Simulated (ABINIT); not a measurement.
# MgO (P6_3/mmc): bands and cutoff in G0W0 with ABINIT

Wanted: a converged G0W0 gap of MgO (P6_3/mmc), or an estimate of the limit.

Main program and level: ABINIT 10.8.3; PBEsol and many-body steps on it, plane waves.

## (1) The structure

It takes space group P6_3/mmc (No. 194, hexagonal). The conventional cell has a = 3.486 Å, b = 3.486 Å, c = 4.178 Å, α = 90.00°, β = 90.00°, γ = 120.00°. Nearest to Mg lie 5 O at 2.01 to 2.09 Å. O has 5 Mg at 2.01 to 2.09 Å nearest. Farther neighbours and most contacts between anions are not listed.

The cell and positions are those that the Materials Project relaxed with its own functionals (PBE, PBE+U or r2SCAN), kept fixed. This is not the form that MgO usually takes at ambient conditions.

## (2) Empty states on the mesh, 3×3×4 mesh, 1140 bands

This step: ABINIT 10.8.3; DFT, PBEsol, plane waves, norm-conserving pseudopotentials.

The sums over transitions need many empty states on a uniform mesh; this step solves for them.

The input, run.abi:

```
acell 3*1.0 Angstrom
rprim 
  3.486377862706 0.000000000024 0.000000000000
  -1.743188931373 3.019291796283 0.000000000000
  0.000000000000 0.000000000000 4.178041220000
ntypat 2
znucl 12 8
natom 4
typat 1 1 2 2
xred 
  0.666666666667 0.333333333333 0.750000000000
  0.333333333333 0.666666666667 0.250000000000
  0.666666666667 0.333333333333 0.250000000000
  0.333333333333 0.666666666667 0.750000000000
pp_dirpath "pseudos"
pseudos "Mg.upf, O.upf"
ecut 38
ngkpt 3 3 4
nshiftk 1
shiftk 0 0 0
kptopt 1
chksymbreak 0
irdden 1
istwfk *1
nband 1140
prtvol 0
optdriver 6
gwr_task "HDIAGO"
paral_kgb 0
occopt 1
indata_prefix "in"
outdata_prefix "out"
tmpdata_prefix "tmp"
```

Launch:

```bash
$ OMP_NUM_THREADS=1 mpirun -n 4 abinit run.abi > log
```

The program printed:

```text
.Version 10.8.3 of ABINIT. v10.8.2 released Aug 2026.

 Symmetries : space group P6_3/m m c (#194); Bravais hP (primitive hexag.)
[... echo of the input left out ...]
== DATASET  1 ==================================================================
-   mpi_nproc: 4, omp_nthreads: 1 (-1 if OMP is not activated)

--- !DatasetInfo
iteration_state: {dtset: 1, }
dimensions: {natom: 4, nkpt: 9, mband: 1140, nsppol: 1, nspinor: 1, nspden: 1, mpw: 3333, }
cutoff_energies: {ecut:  38.0, pawecutdg:  -1.0, }
[...]
Direct band gap semiconductor
 Fundamental gap:     3.345 (eV)
   VBM:     3.190 (eV) at k: [ 0.0000E+00,  0.0000E+00,  0.0000E+00]
   CBM:     6.535 (eV) at k: [ 0.0000E+00,  0.0000E+00,  0.0000E+00]
 Direct gap:         3.345 (eV) at k: [ 0.0000E+00,  0.0000E+00,  0.0000E+00]

== END DATASET(S) ==============================================================
================================================================================

 -outvars: echo values of variables after computation  --------
           etotal      0.0000000000E+00
            nband        1140
             nkpt           9
          spgroup         194
 [... the other variables as echoed above ...]

 Calculation completed.
```

Run time: 96 s. Hardware: 4 MPI ranks of Arm Neoverse V2, shared host; peak memory 2.8 GiB; 6.4 min of CPU time.

Numbers from this step:

```
gap                                                           : 3.345 eV
k of the valence top                                          : 0, 0, 0
k of the conduction bottom                                    : 0, 0, 0
least direct gap                                              : 3.345 eV
k points computed                                             : 9
lowest point of the top converged band, above the valence top : 488.1025 eV
```

On this mesh the gap is 3.345 eV.

The density comes from a self-consistent run that is not shown.

## (3) Screening, 3×3×4 mesh, 155 bands, screening to 149.7 eV

The RPA dielectric matrix is built and inverted for each q.

This step: RPA screening on PBEsol, plane waves, norm-conserving pseudopotentials.

Edit run.abi of step 2 so:

```diff
@@ -22,10 +22,11 @@
 chksymbreak 0
-irdden 1
 istwfk *1
-nband 1140
-prtvol 0
-optdriver 6
-gwr_task "HDIAGO"
-paral_kgb 0
 occopt 1
+irdwfk 1
+optdriver 3
+nband 155
+ecuteps 5.5
+inclvkb 2
+awtr 1
+symchi 1
 indata_prefix "in"
```

The program printed:

```text
.Version 10.8.3 of ABINIT. v10.8.2 released Aug 2026.

 Symmetries : space group P6_3/m m c (#194); Bravais hP (primitive hexag.)
[... echo of the input left out ...]
== DATASET  1 ==================================================================
-   mpi_nproc: 4, omp_nthreads: 1 (-1 if OMP is not activated)

--- !DatasetInfo
iteration_state: {dtset: 1, }
dimensions: {natom: 4, nkpt: 9, mband: 155, nsppol: 1, nspinor: 1, nspden: 1, mpw: 3333, }
cutoff_energies: {ecut:  38.0, pawecutdg:  -1.0, }
electrons: {nelect:   3.20000000E+01, charge:   0.00000000E+00, occopt:   1.00000000E+00, tsmear:   1.00000000E-02, }

 SCREENING: Calculation of the susceptibility and dielectric matrices

 Based on a program developped by R.W. Godby, V. Olevano, G. Onida, and L. Reining.
 Incorporated in ABINIT by V. Olevano, G.-M. Rignanese, and M. Torrent.
.Using double precision arithmetic ; gwpc =  8

[... cell and pseudopotentials left out ...]
--------------------------------------------------------------------------------

 ==== K-mesh for the wavefunctions ====
 Number of points in the irreducible wedge :     9
[... list of points left out ...]
 Together with 24 symmetry operations and time-reversal symmetry
 yields    36 points in the full Brillouin Zone.

 ==== Q-mesh for the screening function ====
 Number of points in the irreducible wedge :     9
[... list of points left out ...]
 Together with 24 symmetry operations and time-reversal symmetry
 yields    36 points in the full Brillouin Zone.

 setmesh: FFT mesh size selected  =    24x   24x   32
          total number of points  =        18432

 vcoul_init : cutoff-mode = AUXILIARY_FUNCTION
 q-points for optical limit:   1
     1)      0.000010    0.000020    0.000030

- screening: taking advantage of time-reversal symmetry
- Maximum band index for partially occupied states nbvw = 16
- Remaining bands to be divided among processors   nbcw = 139
- Number of bands treated by each node ~34

 Number of electrons calculated from density =   32.0000; Expected =   32.0000
 average of density, n =  0.107820
 r_s =    1.3034
 omega_plasma =   31.6742 [eV]

 calculating chi0 at frequencies [eV] :
  1    0.000000E+00    0.000000E+00
  2    0.000000E+00    3.167424E+01

--------------------------------------------------------------------------------
  q-point number  1        q = ( 0.000000, 0.000000, 0.000000) [r.l.u.]
--------------------------------------------------------------------------------
[... chi0 elements left out ...]
 For q-point:  0.000010 0.000020 0.000030
  dielectric constant =   2.9897
  dielectric constant without local fields =   3.2275

  Average fulfillment of the sum rule on Im[epsilon] for q-point    1 :     67.35  [%]
[... wings left out ...]
  q-point number  2        q = ( 0.333333, 0.000000, 0.000000) [r.l.u.]
--------------------------------------------------------------------------------
[... chi0 elements left out ...]
  Average fulfillment of the sum rule on Im[epsilon] for q-point    2 :     72.99  [%]

 [... 7 further q-points ...]
```

It took 30 s on 4 MPI ranks; peak memory 0.94 GiB; 2 min of CPU time.

Numbers from this step:

| Item | Value |
| --- | --- |
| ε∞ with local fields, on this mesh, along the program's q direction | 2.990 |
| the same without local fields | 3.228 |
| plasma frequency | 31.67 eV |
| plane waves in the screening matrix | 177 |

Local fields lower ε∞ by 7 %. On a Γ-centred mesh this coarse the value itself is usually too large, while a short band sum pulls it down.

## (4) 155 bands, 149.7 eV

The self-energy is evaluated for the states that the input lists, and the levels follow from it, in one-shot runs by the linearised quasiparticle equation.

This step: G0W0 on PBEsol, plane waves, norm-conserving pseudopotentials.

Edit run.abi of step 3 so:

```diff
@@ -25,8 +25,17 @@
 irdwfk 1
-optdriver 3
+optdriver 4
 nband 155
+gwcalctyp 0
+ecutsigx 38
+symsigma 1
+nkptgw 2
+kptgw 
+  0.0000000000 0.0000000000 0.0000000000
+  0.0000000000 0.0000000000 0.5000000000
+bdgw 
+  14 18
+  13 18
 ecuteps 5.5
-inclvkb 2
-awtr 1
-symchi 1
+irdscr 1
+ppmodel 1
 indata_prefix "in"
```

The program printed:

```text
.Version 10.8.3 of ABINIT. v10.8.2 released Aug 2026.

 Symmetries : space group P6_3/m m c (#194); Bravais hP (primitive hexag.)
[... echo of the input left out ...]
== DATASET  1 ==================================================================
-   mpi_nproc: 4, omp_nthreads: 1 (-1 if OMP is not activated)

--- !DatasetInfo
iteration_state: {dtset: 1, }
dimensions: {natom: 4, nkpt: 9, mband: 155, nsppol: 1, nspinor: 1, nspden: 1, mpw: 3333, }
cutoff_energies: {ecut:  38.0, pawecutdg:  -1.0, }
electrons: {nelect:   3.20000000E+01, charge:   0.00000000E+00, occopt:   1.00000000E+00, tsmear:   1.00000000E-02, }

 SIGMA: Calculation of the GW corrections

 Based on a program developped by R.W. Godby, V. Olevano, G. Onida, and L. Reining.
 Incorporated in ABINIT by V. Olevano, G.-M. Rignanese, and M. Torrent.
.Using double precision arithmetic ; gwpc =  8

[... cell and pseudopotentials left out ...]
--------------------------------------------------------------------------------

 ==== K-mesh for the wavefunctions ====
 Number of points in the irreducible wedge :     9
[... list of points left out ...]
 Together with 24 symmetry operations and time-reversal symmetry
 yields    36 points in the full Brillouin Zone.

 ==== Q-mesh for screening function ====
 Number of points in the irreducible wedge :     9
[... list of points left out ...]
 Together with 24 symmetry operations and time-reversal symmetry
 yields    36 points in the full Brillouin Zone.

 vcoul_init : cutoff-mode = AUXILIARY_FUNCTION
 q-points for optical limit:   1
     1)      0.000010    0.000020    0.000030
 setmesh: FFT mesh size selected  =    36x   36x   48
          total number of points  =        62208

 Number of electrons calculated from density =   32.0000; Expected =   32.0000
 average of density, n =  0.107820
 r_s =    1.3034
 omega_plasma =   31.6742 [eV]

 === KS Band Gaps ===
  >>>> For spin  1
   Minimum direct gap =   3.3447 [eV], located at k-point      :   0.0000  0.0000  0.0000
   Fundamental gap    =   3.3447 [eV], Top of valence bands at :   0.0000  0.0000  0.0000
                                       Bottom of conduction at :   0.0000  0.0000  0.0000
 SIGMA fundamental parameters:
 PLASMON POLE MODEL  1
 number of plane-waves for SigmaX                 3327
 number of plane-waves for SigmaC and W            177
 number of plane-waves for wavefunctions          3327
 number of bands                                   155
 number of independent spin polarizations            1
 number of spinorial components                      1
 number of k-points in IBZ                           9
 number of q-points in IBZ                           9
 number of symmetry operations                      24
 number of k-points in BZ                           36
 number of q-points in BZ                           36
 number of frequencies for dSigma/dE                 9
 frequency step for dSigma/dE [eV]                0.25
 number of omega for Sigma on real axis              0
 max omega for Sigma on real axis  [eV]           0.00
 zcut for avoiding poles [eV]                     0.10

 EPSILON^-1 parameters (SCR file):
 dimension of the eps^-1 matrix on file            177
 dimension of the eps^-1 matrix used               177
 number of plane-waves for wavefunctions          3327
 number of bands                                   155
 number of q-points in IBZ                           9
 number of frequencies                               2
 number of real frequencies                          1
 number of imag frequencies                          1

 matrix elements of self-energy operator (all in [eV])

 Perturbative Calculation

--- !SelfEnergy_ee
iteration_state: {dtset: 1, }
kpoint     : [   0.000,    0.000,    0.000, ]
spin       : 1
KS_gap     :    3.345
QP_gap     :    5.433
Delta_QP_KS:    2.088
data: !SigmaeeData |
     Band     E0 <VxcDFT>   SigX SigC(E0)      Z dSigC/dE  Sig(E)    E-E0       E
       14   2.392 -18.900 -24.456   3.913   0.801  -0.248 -20.216  -1.316   1.076
       15   2.392 -18.900 -24.456   3.913   0.801  -0.248 -20.216  -1.316   1.076
       16   3.190 -19.929 -25.206   3.848   0.803  -0.246 -21.076  -1.147   2.043
       17   6.535 -11.008  -6.777  -3.136   0.860  -0.163 -10.067   0.941   7.476
       18  12.603 -10.330  -4.929  -3.959   0.865  -0.157  -9.083   1.247  13.850

--- !SelfEnergy_ee
iteration_state: {dtset: 1, }
kpoint     : [   0.000,    0.000,    0.500, ]
spin       : 1
KS_gap     :    7.660
QP_gap     :   10.270
Delta_QP_KS:    2.610
data: !SigmaeeData |
     Band     E0 <VxcDFT>   SigX SigC(E0)      Z dSigC/dE  Sig(E)    E-E0       E
       13   1.906 -18.597 -24.311   3.988   0.800  -0.251 -19.977  -1.380   0.526
       14   1.906 -18.597 -24.311   3.988   0.800  -0.251 -19.977  -1.380   0.526
       15   1.906 -18.597 -24.311   3.988   0.800  -0.251 -19.977  -1.380   0.526
       16   1.906 -18.597 -24.311   3.988   0.800  -0.251 -19.977  -1.380   0.526
       17   9.566 -12.252  -7.506  -3.297   0.848  -0.179 -11.022   1.230  10.796
       18   9.566 -12.252  -7.506  -3.297   0.848  -0.179 -11.022   1.230  10.796

== END DATASET(S) ==============================================================
================================================================================

 -outvars: echo values of variables after computation  --------
           etotal      0.0000000000E+00
            nband         155
             nkpt           9
          spgroup         194
 [... the other variables as echoed above ...]

 Calculation completed.
```

The job ended after 7.4 s (4 MPI ranks; peak memory 0.83 GiB; 29 s of CPU time).

This step gave:

| Property | Result |
| --- | --- |
| G0W0 gap on the points computed | 5.433 eV |
| starting gap on the mesh | 3.345 eV |
| k of the valence top | 0, 0, 0 |
| k of the conduction bottom | 0, 0, 0 |
| Z at the valence top | 0.803 |
| Z at the conduction bottom | 0.86 |
| least direct G0W0 gap on the computed points | 5.433 eV |

The gap on the mesh goes from 3.34 eV to 5.43 eV, a correction of +2.09 eV.

## (5) Screening, 3×3×4 mesh, 237 bands, screening to 203.5 eV

This step: RPA screening on PBEsol, plane waves, norm-conserving pseudopotentials.

Edit run.abi of step 4 so:

```diff
@@ -25,17 +25,8 @@
 irdwfk 1
-optdriver 4
-nband 155
-gwcalctyp 0
-ecutsigx 38
-symsigma 1
-nkptgw 2
-kptgw 
-  0.0000000000 0.0000000000 0.0000000000
-  0.0000000000 0.0000000000 0.5000000000
-bdgw 
-  14 18
-  13 18
-ecuteps 5.5
-irdscr 1
-ppmodel 1
+optdriver 3
+nband 237
+ecuteps 7.48
+inclvkb 2
+awtr 1
+symchi 1
 indata_prefix "in"
```

The program printed:

```text
.Version 10.8.3 of ABINIT. v10.8.2 released Aug 2026.

 Symmetries : space group P6_3/m m c (#194); Bravais hP (primitive hexag.)
[... echo of the input left out ...]
== DATASET  1 ==================================================================
-   mpi_nproc: 4, omp_nthreads: 1 (-1 if OMP is not activated)

--- !DatasetInfo
iteration_state: {dtset: 1, }
dimensions: {natom: 4, nkpt: 9, mband: 237, nsppol: 1, nspinor: 1, nspden: 1, mpw: 3333, }
cutoff_energies: {ecut:  38.0, pawecutdg:  -1.0, }
electrons: {nelect:   3.20000000E+01, charge:   0.00000000E+00, occopt:   1.00000000E+00, tsmear:   1.00000000E-02, }

 SCREENING: Calculation of the susceptibility and dielectric matrices

 Based on a program developped by R.W. Godby, V. Olevano, G. Onida, and L. Reining.
 Incorporated in ABINIT by V. Olevano, G.-M. Rignanese, and M. Torrent.
.Using double precision arithmetic ; gwpc =  8

[... cell and pseudopotentials left out ...]
--------------------------------------------------------------------------------

 ==== K-mesh for the wavefunctions ====
 Number of points in the irreducible wedge :     9
[... list of points left out ...]
 Together with 24 symmetry operations and time-reversal symmetry
 yields    36 points in the full Brillouin Zone.

 ==== Q-mesh for the screening function ====
 Number of points in the irreducible wedge :     9
[... list of points left out ...]
 Together with 24 symmetry operations and time-reversal symmetry
 yields    36 points in the full Brillouin Zone.

 setmesh: FFT mesh size selected  =    24x   24x   32
          total number of points  =        18432

 vcoul_init : cutoff-mode = AUXILIARY_FUNCTION
 q-points for optical limit:   1
     1)      0.000010    0.000020    0.000030

- screening: taking advantage of time-reversal symmetry
- Maximum band index for partially occupied states nbvw = 16
- Remaining bands to be divided among processors   nbcw = 221
- Number of bands treated by each node ~55

 Number of electrons calculated from density =   32.0000; Expected =   32.0000
 average of density, n =  0.107820
 r_s =    1.3034
 omega_plasma =   31.6742 [eV]

 calculating chi0 at frequencies [eV] :
  1    0.000000E+00    0.000000E+00
  2    0.000000E+00    3.167424E+01

--------------------------------------------------------------------------------
  q-point number  1        q = ( 0.000000, 0.000000, 0.000000) [r.l.u.]
--------------------------------------------------------------------------------
[... chi0 elements left out ...]
 For q-point:  0.000010 0.000020 0.000030
  dielectric constant =   2.9859
  dielectric constant without local fields =   3.2311

  Average fulfillment of the sum rule on Im[epsilon] for q-point    1 :     78.66  [%]
[... wings left out ...]
  q-point number  2        q = ( 0.333333, 0.000000, 0.000000) [r.l.u.]
--------------------------------------------------------------------------------
[... chi0 elements left out ...]
  Average fulfillment of the sum rule on Im[epsilon] for q-point    2 :     83.57  [%]

 [... 7 further q-points ...]
```

Run time: 61 s. Hardware: 4 MPI ranks; peak memory 1.2 GiB; 4.1 min of CPU time.

Numbers from this step:

```yaml
eps_infinity_with_local_fields_on_this_mesh_along_the_program_s_q_direction: 2.986
the_same_without_local_fields: 3.231
plasma_frequency: 31.67 eV
plane_waves_in_the_screening_matrix: 279
```

(Part 1 of 2 ends here.)

[Paths, hosts, dates, memory and timing lines, banners, echoed tables and standing remarks are left out of the program output.]

[Logs are printed without paths, hosts, clocks, repeated set-up lines and the standing remarks that a program may print on its own settings, such as how far it seeks lower states.]

[Runs of the session that timed out or met a known fault of the program may be left out.]

[Hosts, paths, dates, database ids (printed as entryN), source tags and the programs' standing remarks are cut or masked in the printed files.]

[G0W0 gaps are taken among the corrected bands and points alone; a level outside them can change the order at an edge.]

[Where the unnamed code stands beside ABINIT at settings called matched, ABINIT's density can come from a denser mesh and the files from another edition; pairs whose starting gaps differed by over 0.03 eV were left out, so agreement reads better than it is.]
